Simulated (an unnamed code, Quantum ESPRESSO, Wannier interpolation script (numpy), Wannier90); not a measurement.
# FeGe: intrinsic Hall effects, part 2 of 4

How large a transverse current does the Berry curvature of FeGe drive, and how does it follow the filling?

Quantum ESPRESSO and Wannier90; PBE, plane waves, spinors with spin–orbit coupling; Wannier interpolation.

So far. Step 2 (SCF on spinors): The run ends ferromagnetic, in the typed pattern.

The database entry behind the starting cell differs from later determinations by our own check (about 0.2 % short), so it need not match the best structure at ambient conditions.

### Step 7. Check of the interpolation

Level of this step: PBE plane-wave DFT on spinors with spin-orbit coupling, PseudoDojo norm-conserving fully relativistic potentials; Wannier interpolation (Wannier90).

Before any sum the model is held against the path.

The input, w.win:

```
(the same file with)
geninterp = true
```

Started as:

```console
> OMP_NUM_THREADS=1 postw90.x w > geninterp.out
```

Log:

```text
[excerpt: banners, tables of k-points and intermediate centres left out]
                                    SYSTEM
                                    ------
                              Lattice Vectors (Ang)
                    a_1     4.689000   0.000000   0.000000
                    a_2     0.000000   4.689000   0.000000
                    a_3     0.000000   0.000000   4.689000
                   Unit Cell Volume:     103.09573  (Ang^3)
                        Reciprocal-Space Vectors (Ang^-1)
                    b_1     1.339984   0.000000   0.000000
                    b_2     0.000000   1.339984   0.000000
                    b_3     0.000000   0.000000   1.339984
 *----------------------------------------------------------------------------*
 |   Site       Fractional Coordinate          Cartesian Coordinate (Ang)     |
 +----------------------------------------------------------------------------+
 | fe   1   0.13500   0.13500   0.13500   |    0.63301   0.63301   0.63301    |
 | fe   2   0.36500   0.86500   0.63500   |    1.71148   4.05598   2.97751    |
 | fe   3   0.63500   0.36500   0.86500   |    2.97751   1.71148   4.05598    |
 | fe   4   0.86500   0.63500   0.36500   |    4.05598   2.97751   1.71148    |
 | ge   1   0.84200   0.84200   0.84200   |    3.94814   3.94814   3.94814    |
 | ge   2   0.65800   0.15800   0.34200   |    3.08536   0.74086   1.60364    |
 | ge   3   0.34200   0.65800   0.15800   |    1.60364   3.08536   0.74086    |
 | ge   4   0.15800   0.34200   0.65800   |    0.74086   1.60364   3.08536    |
 *----------------------------------------------------------------------------*
 *-------------------------------- POSTW90 -----------------------------------*
 |  Number of Wannier Functions               :               104             |
[... cut ...]
 |  Global interpolation k-points defined     :                 F             |
 *----------------------------------------------------------------------------*
 *----------------------------------------------------------------------------*
 *------------------------Generic Band Interpolation--------------------------*
 |  Compute Properties at given k-points      :                 T             |
 |  Calculate band gradients                  :                 F             |
 |  Write data into a single file             :                 T             |
 *----------------------------------------------------------------------------*
 *---------------------------------- K-MESH ----------------------------------*
 +----------------------------------------------------------------------------+
 |                    Distance to Nearest-Neighbour Shells                    |
 |                    ------------------------------------                    |
 |          Shell             Distance (Ang^-1)          Multiplicity         |
 |          -----             -----------------          ------------         |
 +----------------------------------------------------------------------------+
 | The b-vectors are chosen automatically                                     |
 | The following shells are used:                       1                     |
 +----------------------------------------------------------------------------+
 |                        Shell   # Nearest-Neighbours                        |
 |                        -----   --------------------                        |
 |                          1               6                                 |
 +----------------------------------------------------------------------------+
 | Completeness relation is fully satisfied [Eq. (B1), PRB 56, 12847 (1997)]  |
 +----------------------------------------------------------------------------+
 |                  b_k Vectors (Ang^-1) and Weights (Ang^2)                  |
 |                  ----------------------------------------                  |
 |            No.         b_k(x)      b_k(y)      b_k(z)        w_b           |
 |            ---        --------------------------------     --------        |
 +----------------------------------------------------------------------------+
 |                           b_k Directions (Ang^-1)                          |
 |                           -----------------------                          |
 |            No.           x           y           z                         |
 |            ---        --------------------------------                     |
 +----------------------------------------------------------------------------+
 Reading restart information from file w.chk :
 written on   at 02:00:07 ... done
 *---------------------------------------------------------------------------*
 |                      Generic Band Interpolation routines                  |
 *---------------------------------------------------------------------------*
 |                                All done.                                  |
 *---------------------------------------------------------------------------*
 *===========================================================================*
 *===========================================================================*
 All done: postw90 exiting
[key lines of the parts left out:]
|  Fermi energy (eV)                         :             0.000             |
```

Wannier model against the run's bands. The electronic bands at the labelled points (eV, zero at the Fermi level; # counts the bands kept):

| point | #37 | #38 | #39 | #40 | #41 | #42 | #43 | #44 |
| --- | --- | --- | --- | --- | --- | --- | --- | --- |
| Γ | -0.47 | -0.46 | 0.15 | 0.17 | 0.18 | 0.33 | 0.33 | 1.00 |
| halfway | -0.60 | -0.18 | 0.02 | 0.23 | 0.34 | 0.40 | 0.49 | 0.77 |
| X | -0.61 | -0.59 | 0.07 | 0.08 | 0.33 | 0.36 | 0.64 | 0.65 |
| halfway | -0.52 | -0.50 | -0.19 | -0.18 | 0.21 | 0.23 | 0.50 | 0.50 |
| M | -0.49 | -0.48 | -0.29 | -0.28 | -0.01 | -0.01 | 0.10 | 0.10 |
| halfway | -0.53 | -0.22 | -0.13 | 0.03 | 0.25 | 0.32 | 0.35 | 0.68 |
| Γ | -0.47 | -0.46 | 0.15 | 0.17 | 0.18 | 0.33 | 0.33 | 1.00 |
| halfway | -0.51 | -0.26 | -0.15 | -0.01 | 0.01 | 0.02 | 0.22 | 0.70 |
| R | -0.23 | -0.23 | -0.22 | -0.21 | -0.15 | -0.14 | -0.12 | -0.12 |
| halfway | -0.47 | -0.45 | -0.18 | -0.18 | 0.11 | 0.12 | 0.26 | 0.27 |
| X | -0.61 | -0.59 | 0.07 | 0.08 | 0.33 | 0.36 | 0.64 | 0.65 |

The same for DFT:

```
point    #37    #38    #39    #40    #41    #42    #43    #44
    Γ  -0.47  -0.46   0.15   0.17   0.18   0.33   0.33   1.00
    X  -0.59  -0.57   0.07   0.08   0.34   0.37   0.66   0.68
    M  -0.51  -0.49  -0.27  -0.27   0.02   0.02   0.10   0.10
    Γ  -0.47  -0.46   0.15   0.17   0.18   0.33   0.33   1.00
    R  -0.24  -0.23  -0.23  -0.22  -0.15  -0.14  -0.12  -0.11
    X  -0.59  -0.57   0.07   0.08   0.34   0.37   0.66   0.68
```

This step gave:

| Item | Value |
| --- | --- |
| miss along the path near the Fermi energy, r.m.s. | 0.0149 eV |
| miss along the path near the Fermi energy, largest | 0.1473 eV |

### Step 8. Hall conductivity by postw90

postw90 sums the same curvature point by point at zero temperature, here on a coarse mesh as a check of size and sign.

The input, w.win:

```
(the same file with)
berry = true
berry_task = ahc
berry_kmesh = 12 12 12
berry_curv_adpt_kmesh = 3
berry_curv_adpt_kmesh_thresh = 50
fermi_energy_min = 16.7160
fermi_energy_max = 18.7160
fermi_energy_step = 0.1
```

Started as:

```console
> OMP_NUM_THREADS=1 mpirun -n 8 postw90.x w > ahc.out
```

Log:

```text
[excerpt: banners, tables of k-points and intermediate centres left out]
                                    SYSTEM
                                    ------
                              Lattice Vectors (Ang)
                    a_1     4.689000   0.000000   0.000000
                    a_2     0.000000   4.689000   0.000000
                    a_3     0.000000   0.000000   4.689000
                   Unit Cell Volume:     103.09573  (Ang^3)
                        Reciprocal-Space Vectors (Ang^-1)
                    b_1     1.339984   0.000000   0.000000
                    b_2     0.000000   1.339984   0.000000
                    b_3     0.000000   0.000000   1.339984
 *----------------------------------------------------------------------------*
 |   Site       Fractional Coordinate          Cartesian Coordinate (Ang)     |
 +----------------------------------------------------------------------------+
 | fe   1   0.13500   0.13500   0.13500   |    0.63301   0.63301   0.63301    |
 | fe   2   0.36500   0.86500   0.63500   |    1.71148   4.05598   2.97751    |
 | fe   3   0.63500   0.36500   0.86500   |    2.97751   1.71148   4.05598    |
 | fe   4   0.86500   0.63500   0.36500   |    4.05598   2.97751   1.71148    |
 | ge   1   0.84200   0.84200   0.84200   |    3.94814   3.94814   3.94814    |
 | ge   2   0.65800   0.15800   0.34200   |    3.08536   0.74086   1.60364    |
 | ge   3   0.34200   0.65800   0.15800   |    1.60364   3.08536   0.74086    |
 | ge   4   0.15800   0.34200   0.65800   |    0.74086   1.60364   3.08536    |
 *----------------------------------------------------------------------------*
 *-------------------------------- POSTW90 -----------------------------------*
 |  Number of Wannier Functions               :               104             |
[... cut ...]
 ==========     6.9624     3.6373     2.5501
 Fermi energy (ev):   17.7160
  Points triggering refinement:   31( 1.79%)
 AHC (S/cm)       x          y          z
 ==========   -24.7312   -65.9255   -58.2312
 Fermi energy (ev):   17.8160
  Points triggering refinement:   26( 1.50%)
 AHC (S/cm)       x          y          z
 ==========   -70.0864   -93.8655  -251.5777
 Fermi energy (ev):   17.9160
  Points triggering refinement:   25( 1.45%)
 AHC (S/cm)       x          y          z
 ==========   -52.0168   -43.8417   -49.0432
 Fermi energy (ev):   18.0160
  Points triggering refinement:   27( 1.56%)
 AHC (S/cm)       x          y          z
 ==========   -30.4900   -52.4379   -44.3992
 Fermi energy (ev):   18.1160
  Points triggering refinement:    9( 0.52%)
 AHC (S/cm)       x          y          z
 ==========   -48.5395   -47.7532   -55.7939
 Fermi energy (ev):   18.2160
  Points triggering refinement:   63( 3.65%)
 AHC (S/cm)       x          y          z
 ==========   -46.8137   -55.4158   -58.1093
 Fermi energy (ev):   18.3160
  Points triggering refinement:   76( 4.40%)
 AHC (S/cm)       x          y          z
 ==========   -62.0350   -42.0167   -96.7445
 Fermi energy (ev):   18.4160
  Points triggering refinement:  133( 7.70%)
 AHC (S/cm)       x          y          z
 ==========   -73.2233  -130.0960  -154.1640
 Fermi energy (ev):   18.5160
  Points triggering refinement:  190(11.00%)
 AHC (S/cm)       x          y          z
 ==========   -45.0043   -66.0140   -72.7431
 Fermi energy (ev):   18.6160
  Points triggering refinement:  189(10.94%)
 AHC (S/cm)       x          y          z
 ==========   -70.0182   -64.1770   -70.8605
 Fermi energy (ev):   18.7160
  Points triggering refinement:  179(10.36%)
 AHC (S/cm)       x          y          z
 ==========   -21.1316   -19.1401   -31.3788
 *===========================================================================*
 *===========================================================================*
 All done: postw90 exiting
```

T = 0 K, mesh [12, 12, 12]. The anomalous Hall conductivity by shift of the Fermi energy, zero at the Fermi energy typed for the model:

```
shift of the Fermi energy (eV)  yz (S/cm)  zx (S/cm)  xy (S/cm)
                        -1.000       -145      -83.5       -108
                        -0.900       -140       -130       -136
                        -0.800       -167       -156       -158
                        -0.700       -298       -306       -309
                        -0.600       -350       -339       -337
                        -0.500       -185       -313       -283
                        -0.400       -171       -227       -218
                        -0.300       -250       -172       -110
                        -0.200       -161       -134       -159
                        -0.100          7        3.6        2.6
                         0.000      -24.7      -65.9      -58.2
                         0.100      -70.1      -93.9       -252
                         0.200        -52      -43.8        -49
                         0.300      -30.5      -52.4      -44.4
                         0.400      -48.5      -47.8      -55.8
                         0.500      -46.8      -55.4      -58.1
                         0.600        -62        -42      -96.7
                         0.700      -73.2       -130       -154
                         0.800        -45        -66      -72.7
                         0.900        -70      -64.2      -70.9
                         1.000      -21.1      -19.1      -31.4
```

The scan is centred on the Fermi energy typed for the model. At zero temperature and on this coarse mesh it is a rough check: at zero shift it gives (-25, -66, -58) S/cm, and the dense sum at 300 K, made further on, gives (-21, -21, -21). The two lie far apart, so the check confirms nothing.

(Part 2 of 4 ends here.)

[Logs and program files are shortened in this print: banners, set-up blocks, solver, clock and traceback lines can be left out without a mark of their own.]

[Logs are printed without paths, hosts, clocks, repeated set-up lines and the standing remarks that a program may print on its own settings, such as how far it seeks lower states.]

[Hosts, paths, dates, database ids (printed as entryN), source tags and the programs' standing remarks are cut or masked in the printed files.]

[Where a cell is said to come from a database of computed structures, the database is the Materials Project.]

[Lattice constants of own cells that a recipe calls measured were typed without a cited source.]

[This study's Quantum ESPRESSO runs used version 7.5.]
